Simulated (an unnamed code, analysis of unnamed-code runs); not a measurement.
# V_La under the (100) surface of LaS2: energy against depth

How does the energy of V_La change with depth under the (100) face of LaS2? Model: a cell of 48 host atoms with 1 La taken out, a symmetric slab with vacuum.

Main program and level: unnamed code; plane-wave PAW DFT, PBE and LDA; a slab with vacuum, neutral defects.

Report form: the programs' logs are mostly left out.

**1. Starting point**

The cell holds 47 atoms: 15 La and 32 S. Cell: a = 8.288 Å, b = 8.218 Å, c = 27.000 Å, α = 90.0°, β = 90.0°, γ = 90.0°. It derives from LaS2 (space group P2_1/c), repeated 2×1×1. Vacuum lies along c. Nearest the centre at fractional (0.656, 0.370, 0.735): S45 at 2.86 Å, S46 at 2.88 Å, S18 at 2.92 Å, S22 at 3.01 Å, S43 at 3.07 Å, S40 at 3.12 Å, S41 at 3.16 Å, S23 at 3.42 Å.

Coordinates:

```xyz
47
Lattice="8.2877 0.0000 0.0000 0.0000 8.2177 0.0000 0.0000 0.0000 27.0000" Properties=species:S:1:pos:R:3
La    1.1991    3.0563   11.6702
La    3.3629    1.0947    7.1528
La    2.8532    5.2034    7.1527
La    0.8733    7.1653   11.6698
La    1.2908    3.0445   19.8490
La    3.2710    1.0824   15.3319
La    2.9450    5.1913   15.3316
La    0.7817    7.1532   19.8488
S     1.4725    0.8782    9.3636
S     3.5027    3.2379    9.4189
S     2.7137    7.3465    9.4185
S     0.6004    4.9873    9.3635
S     1.1884    3.0001    6.3325
S     3.1677    1.0526   12.3904
S     3.0486    5.1613   12.3904
S     0.8840    7.1093    6.3335
S     1.4308    0.9010   17.5830
S     3.5440    3.2605   17.6378
S     2.6720    7.3693   17.6377
S     0.6410    5.0101   17.5832
S     1.0956    3.0863   14.6116
S     3.2600    1.1384   20.6682
S     2.9563    5.2470   20.6685
S     0.9764    7.1955   14.6112
La    5.3429    3.0564   11.6700
La    7.5067    1.0946    7.1534
La    6.9971    5.2034    7.1530
La    5.0171    7.1652   11.6700
La    7.4147    1.0827   15.3314
La    7.0889    5.1914   15.3314
La    4.9254    7.1528   19.8483
S     5.6156    0.8784    9.3638
S     7.6469    3.2380    9.4185
S     6.8567    7.3468    9.4185
S     4.7436    4.9875    9.3636
S     5.3321    3.0005    6.3334
S     7.3115    1.0525   12.3898
S     7.1925    5.1614   12.3901
S     5.0277    7.1090    6.3326
S     5.5753    0.9011   17.5834
S     7.6880    3.2604   17.6383
S     6.8162    7.3693   17.6384
S     4.7851    5.0097   17.5826
S     5.2395    3.0865   14.6114
S     7.4044    1.1386   20.6690
S     7.1000    5.2471   20.6689
S     5.1205    7.1952   14.6116
```

The cell's shortest repeat is 8.2 Å.

**2. The clean slab**

The slab is cut stoichiometric, symmetric and without a dipole, at the in-plane lattice of the database's bulk structure, and all its atoms relax. Miller indices refer to pymatgen's conventional standard cell, whose axes can be ordered otherwise than in the space-group symbol.

The input, slab/input.yaml:

```yaml
crystal:
  lattice:
    - [4.143841, 0.0, 0.0]
    - [0.0, 8.217652, 0.0]
    - [0.0, 0.0, 27.0]
  atoms:
    - { symbol: La, position: [0.2899808, 0.3716358, 0.4321817] }
    - { symbol: La, position: [0.7899808, 0.1316639, 0.2636865] }
    - { symbol: La, position: [0.7100192, 0.6316639, 0.2636865] }
    - { symbol: La, position: [0.2100192, 0.8716358, 0.4321817] }
    - { symbol: La, position: [0.2899808, 0.3727358, 0.7363135] }
    - { symbol: La, position: [0.7899808, 0.1327638, 0.5678183] }
    - { symbol: La, position: [0.7100192, 0.6327638, 0.5678183] }
    - { symbol: La, position: [0.2100192, 0.8727358, 0.7363135] }
    - { symbol: S, position: [0.3500748, 0.1058205, 0.3471497] }
    - { symbol: S, position: [0.8500748, 0.3974792, 0.3487185] }
    - { symbol: S, position: [0.6499252, 0.8974792, 0.3487185] }
    - { symbol: S, position: [0.1499252, 0.6058205, 0.3471497] }
    - { symbol: S, position: [0.2636859, 0.3753738, 0.2368366] }
    - { symbol: S, position: [0.7636859, 0.127926, 0.4590316] }
    - { symbol: S, position: [0.7363141, 0.627926, 0.4590316] }
    - { symbol: S, position: [0.2363141, 0.8753738, 0.2368366] }
    - { symbol: S, position: [0.3500748, 0.1069204, 0.6512815] }
    - { symbol: S, position: [0.8500748, 0.3985791, 0.6528503] }
    - { symbol: S, position: [0.6499252, 0.8985791, 0.6528503] }
    - { symbol: S, position: [0.1499252, 0.6069204, 0.6512815] }
    - { symbol: S, position: [0.2636859, 0.3764737, 0.5409684] }
    - { symbol: S, position: [0.7636859, 0.1290259, 0.7631634] }
    - { symbol: S, position: [0.7363141, 0.6290259, 0.7631634] }
    - { symbol: S, position: [0.2363141, 0.8764737, 0.5409684] }
basis:
  ecutwfc: 420
  xc_grid: 2
hamiltonian:
  xc: pbe
kpoints:
  mp_grid: { grid: [2, 1, 1] }
scf:
  occupations: { method: fermi_dirac, width: 0.01 }
  max_iter: 80
relax:
  f_tol: 0.01
  max_steps: 100
  random_displacement: { amplitude: 0.03, seed: 2192 }
output:
  forces: true
  eigenvalues: true
```

On the command line:

```bash
$ dft run input.yaml --threads 8 --pin off --max-ram 18841MiB --backend cpu --events-out ev --progress --plain --runs-dir out
```

Wall time 39 s (8 threads of Arm Neoverse V1, shared host); peak memory 1.6 GiB; 4.4 min of CPU time.

Step by step:

```
step  energy less that of the first step (eV)  largest force component (eV/Å)
   1                                   0.0000                          0.7758
   2                                  -0.0006                          1.1019
   3                                  -0.2495                          0.2667
   4                                  -0.3388                          0.1442
   5                                  -0.3664                          0.1345
   6                                  -0.3840                          0.0295
   7                                  -0.3850                          0.0259
   8                                  -0.3853                          0.0184
   9                                  -0.3856                          0.0043
  10                                  -0.3856                          0.0043
```

The atoms that moved most (Å, from the sites as typed, ahead of the random displacement, the mean shift of all atoms taken out):

```
atom      dx      dy      dz  length
 S22   0.257   0.246   0.170   0.394
 S13   0.257  -0.246  -0.170   0.394
 S16  -0.257  -0.246  -0.170   0.394
 S23  -0.257   0.246   0.170   0.394
 La8  -0.213  -0.028   0.005   0.215
 La3  -0.213   0.028  -0.005   0.215
 La2   0.213   0.028  -0.005   0.215
 La5   0.213  -0.027   0.005   0.215
```

Final coordinates:

```xyz
24
Lattice="4.1438 0.0000 0.0000 0.0000 8.2177 0.0000 0.0000 0.0000 27.0000" Properties=species:S:1:pos:R:3
La    1.1848    3.0521   11.6550
La    3.4866    1.1066    7.1158
La    2.7295    5.2157    7.1158
La    0.8875    7.1610   11.6551
La    1.4146    3.0325   19.8859
La    3.2567    1.0867   15.3466
La    2.9594    5.1956   15.3465
La    0.6575    7.1407   19.8858
S     1.4862    0.8854    9.3460
S     3.4524    3.2190    9.3797
S     2.7639    7.3278    9.3798
S     0.5861    4.9943    9.3459
S     1.3500    2.8354    6.2258
S     3.1635    1.0542   12.3895
S     3.0527    5.1630   12.3895
S     0.7225    6.9444    6.2257
S     1.3804    0.9199   17.6220
S     3.5581    3.2535   17.6556
S     2.6580    7.3623   17.6557
S     0.6919    5.0287   17.6217
S     1.0916    3.0846   14.6121
S     3.4220    1.3036   20.7757
S     2.7945    5.4122   20.7760
S     0.9808    7.1936   14.6122
```

With the common shift taken out, atoms move by up to 0.39 Å from the bulk-cut sites, and by up to 0.17 Å along the normal.

On a dense mesh the slab's energy differs by 33 meV an atom, so the supercells take one more k-point along each vector.

**3. Does the supercell reconstruct?**

The clean supercell is relaxed from displaced atoms, since a reconstruction that only the larger cell allows would otherwise be counted to the defect.

The input, pristine.relax/input.yaml:

```yaml
crystal:
  lattice:
    - [8.287682, 0.0, 0.0]
    - [0.0, 8.217652, 0.0]
    - [0.0, 0.0, 27.0]
  atoms:
    - { symbol: La, position: [0.14296117, 0.3714102, 0.43166778] }
    - { symbol: La, position: [0.42069545, 0.13465773, 0.26354632] }
    - { symbol: La, position: [0.32934951, 0.63469657, 0.26354751] }
    - { symbol: La, position: [0.10709031, 0.87141121, 0.43166989] }
[... 38 atom lines left out ...]
    - { symbol: S, position: [0.82071641, 0.89591367, 0.6539155] }
    - { symbol: S, position: [0.58348247, 0.61193989, 0.65265614] }
    - { symbol: S, position: [0.63171346, 0.37536343, 0.54118944] }
    - { symbol: S, position: [0.91290193, 0.1586282, 0.76947155] }
    - { symbol: S, position: [0.83718245, 0.65860175, 0.76948126] }
    - { symbol: S, position: [0.61833866, 0.87538332, 0.54119089] }
basis:
  ecutwfc: 420
  xc_grid: 2
hamiltonian:
  xc: pbe
kpoints:
  mp_grid: { grid: [2, 2, 1] }
scf:
  occupations: { method: fermi_dirac, width: 0.01 }
  max_iter: 80
output:
  forces: true
relax:
  f_tol: 0.015
  max_steps: 80
  random_displacement: { amplitude: 0.05, seed: 2201 }
```

Elapsed: 2.1 min, on 8 threads; peak memory 8.7 GiB; 16 min of CPU time.

Atoms end at most 0.26 Å from the small cell's positions, with the small cell's period kept: the change of k-points moves them, and the defects are built on these positions.

**4. The defect, layer by layer**

Each layer's defect is relaxed from random displacements, at more than one total moment, because the electrons or holes left behind may pair or not. Layer 1 is shown in full.

The input, layer1_M1.relax/input.yaml:

```yaml
crystal:
  lattice:
    - [8.287682, 0.0, 0.0]
    - [0.0, 8.217652, 0.0]
    - [0.0, 0.0, 27.0]
  atoms:
    - { symbol: La, position: [0.14468113, 0.37192345, 0.43223046] }
    - { symbol: La, position: [0.40576839, 0.13321156, 0.26491734] }
    - { symbol: La, position: [0.34426955, 0.63319573, 0.26491663] }
    - { symbol: La, position: [0.10537747, 0.871938, 0.43221624] }
    - { symbol: La, position: [0.15574695, 0.37048479, 0.73514958] }
    - { symbol: La, position: [0.39468398, 0.13171457, 0.56784934] }
    - { symbol: La, position: [0.35534811, 0.6317303, 0.56783742] }
    - { symbol: La, position: [0.0943185, 0.87046577, 0.73513912] }
[... 35 atom lines left out ...]
    - { symbol: S, position: [0.63220265, 0.37559328, 0.5411627] }
    - { symbol: S, position: [0.89342213, 0.13855099, 0.7655181] }
    - { symbol: S, position: [0.85669828, 0.63851968, 0.7655135] }
    - { symbol: S, position: [0.61784327, 0.87557514, 0.54117146] }
basis:
  ecutwfc: 420
  xc_grid: 2
hamiltonian:
  xc: pbe
kpoints:
  mp_grid: { grid: [2, 2, 1] }
magnetization:
  spin_polarized: true
  initial_magnetization: 1
  spin_locking: { lock_magnetization: hard }
scf:
  occupations: { method: fermi_dirac, width: 0.01 }
  max_iter: 100
output:
  forces: true
relax:
  f_tol: 0.03
  max_steps: 90
  random_displacement: { amplitude: 0.05, seed: 2193 }
```

Elapsed: 9.8 min, on 8 threads; peak memory 14 GiB.

Relaxation path:

```
step  energy less that of the first step (eV)  largest force component (eV/Å)
   1                                   0.0000                          1.0275
   2                                  -0.6516                          0.5809
   3                                  -0.8182                          0.3372
   4                                  -0.8280                          0.1602
   5                                  -0.8643                          0.0601
   6                                  -0.8679                          0.0410
   7                                  -0.8504                          0.1472
   8                                  -0.8712                          0.0259
```

Relaxation step 7 was tried and not accepted.

The atoms that moved most (Å, from the sites as typed, ahead of the random displacement, the mean shift of all atoms taken out):

```
atom      dx      dy      dz  length
 S22  -0.460  -0.299   0.141   0.567
 S46  -0.021   0.232   0.098   0.253
 S23  -0.188   0.090   0.045   0.213
La31  -0.044   0.001   0.159   0.164
 S19   0.099   0.064  -0.069   0.136
 La5  -0.028  -0.017   0.129   0.134
 S45  -0.105  -0.049  -0.065   0.133
 S40   0.070  -0.043   0.096   0.126
```

The atoms nearest to the centre after the run:

```
atom  distance (Å)
 S45         2.805
 S18         2.913
 S43         3.021
 S46         3.075
 S40         3.090
 S41         3.177
 S22         3.570
 S23         3.621
```

All relaxations:

```
layer  depth (Å)  moment (μB)    outcome  structures computed  largest displacement from the input (Å)     time
    1       0.82            1  converged                    8                                     0.57  9.8 min
    1       0.82            3  converged                   12                                     0.64   15 min
    2       5.34            1  converged                    8                                     0.27   10 min
    2       5.34            3  converged                    8                                     0.22  9.1 min
```

The relaxation ends 19 meV an atom lower than the displaced start, with a largest force component of 0.026 eV/Å.

**5. Energies and states**

Single points on the relaxed structures give the energies, all at one sampling, and show where the defect's states lie.

The input, layer2_M1.point.pbe/input.yaml:

```yaml
crystal:
  lattice:
    - [8.287682, 0.0, 0.0]
    - [0.0, 8.217652, 0.0]
    - [0.0, 0.0, 27.0]
  atoms:
    - { symbol: La, position: [0.14150462, 0.37549378, 0.43675373] }
    - { symbol: La, position: [0.40493354, 0.12743591, 0.26085229] }
[... 11 atom lines left out ...]
    - { symbol: S, position: [0.37526579, 0.62813496, 0.45407753] }
[... 2 atom lines left out ...]
    - { symbol: S, position: [0.42598495, 0.39493928, 0.65627973] }
[... 2 atom lines left out ...]
    - { symbol: S, position: [0.12456569, 0.36947816, 0.54128263] }
[... 2 atom lines left out ...]
    - { symbol: S, position: [0.11581591, 0.88309353, 0.54074118] }
[... 19 atom lines left out ...]
    - { symbol: S, position: [0.58139, 0.58951882, 0.65404] }
[... 3 atom lines left out ...]
    - { symbol: S, position: [0.63747568, 0.88934914, 0.53999315] }
basis:
  ecutwfc: 420
  xc_grid: 2
hamiltonian:
  xc: pbe
kpoints:
  mp_grid: { grid: [2, 2, 1] }
magnetization:
  spin_polarized: true
  initial_magnetization: 1
  spin_locking: { lock_magnetization: hard }
scf:
  occupations: { method: fermi_dirac, width: 0.01 }
  max_iter: 80
output:
  forces: true
  eigenvalues: true
  eigenstates: { localisation: true }
  populations: true
checkpoint:
  write: "../layer2_M1.point.pbe.run"
  compress: false
  write_wavefunctions: false
  write_every: 100000
```

It took 2.5 min on 8 threads; peak memory 14 GiB; 18 min of CPU time.

From eigenstates.tsv, first k-point; energies on the run's zero. The participation number counts the atoms that a state is spread over, of 47; bands count from 0.

```
spin  band  energy (eV)  occupation  participation  largest share on  share
down   173        2.457        1.00           17.3               S45   0.17
down   174        2.511        1.00           18.3               S47   0.13
down   175        2.550        1.00           11.3               S23   0.16
down   176        2.572        1.00           20.2               S23   0.11
down   177        2.613        1.00           12.1               S20   0.21
down   178        2.662        1.00            8.0               S14   0.29
down   179        2.948        0.00           11.5               S43   0.19
down   180        3.955        0.00           16.4              La24   0.10
down   181        4.709        0.00           24.4              La31   0.07
down   182        4.830        0.00           22.5              La25   0.08
down   183        4.925        0.00           14.9                S9   0.08
  up   174        2.463        1.00           29.3               S16   0.06
  up   175        2.506        1.00           15.3               S20   0.12
  up   176        2.534        1.00           16.1               S44   0.13
  up   177        2.581        1.00           13.6               S20   0.19
  up   178        2.606        1.00            9.1               S23   0.27
  up   179        2.786        1.00           15.6               S43   0.11
  up   180        3.956        0.00           16.4              La24   0.10
  up   181        4.705        0.00           24.0              La31   0.07
  up   182        4.827        0.00           22.3              La25   0.08
  up   183        4.924        0.00           14.9                S9   0.08
  up   184        5.143        0.00           13.8              La25   0.11
```

Löwdin populations of the atoms near the centre, and their excess over far atoms of the same element, which can also hold differences between inequivalent host sites (the log counts sites from 0):

```
atom  distance from the centre (Å)  electrons  excess
 S23                          2.96      6.343   0.089
 S20                          2.97      6.352   0.097
 S43                          3.01      5.999  -0.255
 S14                          3.08      6.323   0.069
 S17                          3.14      6.021  -0.233
 S47                          3.24      6.334   0.080
 S18                          3.30      6.052  -0.202
 S44                          3.32      6.330   0.076
```

The largest moments in the atoms' spheres: S43 0.13, S14 0.10, S41 0.07, S17 0.06, S20 0.03, S46 0.02 μB.

Against the clean slab and La (dhcp):

```
layer  depth (Å)  total moment (μB)  formation energy (eV)  against the deepest layer (eV)
    1       0.82                  1                   8.22                            0.05
    1       0.82                  3                   8.37                            0.19
    2       5.34                  1                   8.18                            0.00
    2       5.34                  3                   8.51                            0.34
```

**6. The same structures under LDA**

LDA on the same structures tests whether the order of the layers belongs to the functional.

The input, layer1_M1.point.lda/input.yaml:

```yaml
crystal:
  lattice:
    - [8.287682, 0.0, 0.0]
    - [0.0, 8.217652, 0.0]
    - [0.0, 0.0, 27.0]
  atoms:
    - { symbol: La, position: [0.14579789, 0.37219161, 0.43256548] }
    - { symbol: La, position: [0.40493933, 0.13252329, 0.26358224] }
[... 15 atom lines left out ...]
    - { symbol: S, position: [0.4265622, 0.4033678, 0.65394163] }
[... 21 atom lines left out ...]
    - { symbol: S, position: [0.6809708, 0.10410673, 0.65474055] }
    - { symbol: S, position: [0.92965853, 0.39693187, 0.6531849] }
[... 1 atom line left out ...]
    - { symbol: S, position: [0.57750585, 0.60529781, 0.6524875] }
[... 1 atom line left out ...]
    - { symbol: S, position: [0.88055369, 0.13231617, 0.76308196] }
    - { symbol: S, position: [0.85397312, 0.66645004, 0.76911289] }
    - { symbol: S, position: [0.62168464, 0.87812573, 0.54074365] }
basis:
  ecutwfc: 420
  xc_grid: 2
hamiltonian:
  xc: lda
kpoints:
  mp_grid: { grid: [2, 2, 1] }
magnetization:
  spin_polarized: true
  initial_magnetization: 1
  spin_locking: { lock_magnetization: hard }
scf:
  occupations: { method: fermi_dirac, width: 0.01 }
  max_iter: 100
output:
  forces: true
  eigenvalues: true
  eigenstates: { localisation: true }
  populations: true
checkpoint:
  write: "../layer1_M1.point.lda.run"
  compress: false
  write_wavefunctions: false
  write_every: 100000
```

Run time: 2.5 min. Hardware: 8 threads; peak memory 14 GiB.

Against the clean slab and La (dhcp):

```
layer  depth (Å)  total moment (μB)  formation energy (eV)  against the deepest layer (eV)
    1       0.82                  1                   8.79                           -0.33
    1       0.82                  3                   8.90                           -0.22
    2       5.34                  1                   9.12                            0.00
    2       5.34                  3                   9.28                            0.16
```

The highest layer obtained now stands −0.33 eV from the deepest, against +0.05 eV before.

**7. Outcome**

```yaml
highest_less_deepest_of_the_layers_obtained_pbe: 0.05 eV
layer_of_the_lowest_energy_pbe: 2
highest_less_deepest_of_the_layers_obtained_lda: -0.33 eV
layer_of_the_lowest_energy_lda: 1
```

What this shows: Under PBE V_La is 0.05 eV higher in layer 1 than in layer 2, 5.3 Å down, so the two sites are alike within the accuracy here. The functionals name different layers as lowest. The clean slab's gap at this sampling is 0.95 eV. Limits: neutral states alone; one site a layer, which need not be the same crystallographic site in every layer, at most four layers; one defect on one side of the slab, 8.2 Å from its images and with no dipole correction; the deepest layer of so thin a slab is not yet bulk, and the thickness was not varied; the in-plane lattice is the database's, not relaxed here; no adsorbates, no temperature.

[Logs are printed without paths, hosts, clocks, repeated set-up lines and the standing remarks that a program may print on its own settings, such as how far it seeks lower states.]

[Hosts, paths, dates, database ids (printed as entryN), source tags and the programs' standing remarks are cut or masked in the printed files.]

[Maps of the electrostatic potential energy from the unnamed code leave out the sawtooth potential of an applied field or a dipole correction, so their vacuum need not be flat.]
